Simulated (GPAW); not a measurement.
Cs2SnBr6 (Fm-3m), treated twice.

```cif
data_structure
_symmetry_space_group_name_H-M 'P 1'
_symmetry_Int_Tables_number 1
_cell_length_a 7.7685
_cell_length_b 7.7685
_cell_length_c 7.7685
_cell_angle_alpha 60.000
_cell_angle_beta 60.000
_cell_angle_gamma 60.000
_cell_volume 331.51
loop_
_atom_site_label
_atom_site_type_symbol
_atom_site_fract_x
_atom_site_fract_y
_atom_site_fract_z
_atom_site_occupancy
Cs1 Cs 0.75000 0.75000 0.75000 1
Cs2 Cs 0.25000 0.25000 0.25000 1
Sn3 Sn 0.00000 0.00000 0.00000 1
Br4 Br 0.23935 0.23935 0.76065 1
Br5 Br 0.76065 0.76065 0.23935 1
Br6 Br 0.76065 0.23935 0.23935 1
Br7 Br 0.23935 0.76065 0.23935 1
Br8 Br 0.23935 0.76065 0.76065 1
Br9 Br 0.76065 0.23935 0.76065 1
```

The cell and positions are those that the Materials Project relaxed with its own functionals (PBE, PBE+U or r2SCAN), kept fixed. Spin-orbit coupling is left out unless a run names it.

The first (GPAW, G0W0 on LDA, PAW, 2×2×2 mesh, 708 bands, screening to 96 eV, Godby-Needs plasmon pole) moved the gap on the mesh from 1.24 eV to 3.43 eV.

Q: What gap does the second give (GPAW, one-shot HSE06 on LDA, PAW, 2×2×2 mesh, static)?

2.48 eV, that is −0.95 eV from the first. A hybrid holds a fixed share of exchange, and no screening is computed.

The 2×2×2 mesh is coarse for this cell, which bears on the long-range parts of exchange and screening.

Measured cost of this study's runs, whether or not they are used above (GPAW, Cs2SnBr6, 9 atoms, cutoff 450 eV), on shared hosts:

| run | level | k-mesh | bands | screening cutoff | frequencies | hardware | wall time |
| --- | --- | --- | --- | --- | --- | --- | --- |
| SCF | LDA | 4×4×4 | – | – | – | 4 MPI ranks of Intel Xeon 6975P-C (Granite Rapids) | 74 s |
| states at fixed density | LDA | 2×2×2 | 1533 | – | – | 3 MPI ranks of Intel Xeon 6975P-C (Granite Rapids) | 4.4 min |
| G0W0 | LDA | 2×2×2 | 708 | 96 eV | plasmon pole | 4 MPI ranks of Intel Xeon 6975P-C (Granite Rapids) | 4 min |
| hybrid levels | HSE06 on LDA | 2×2×2 | – | – | – | 4 MPI ranks of Intel Xeon 6975P-C (Granite Rapids) | 5.7 s |

Each time is that of one step. Some steps read the files of earlier runs, which need not all be listed here.

[Paths, hosts, dates, memory and timing lines, banners, echoed tables and standing remarks are left out of the program output.]

[Logs are printed without paths, hosts, clocks, repeated set-up lines and the standing remarks that a program may print on its own settings, such as how far it seeks lower states.]

[Runs of the session that timed out or met a known fault of the program may be left out.]

[Hosts, paths, dates, database ids (printed as entryN), source tags and the programs' standing remarks are cut or masked in the printed files.]
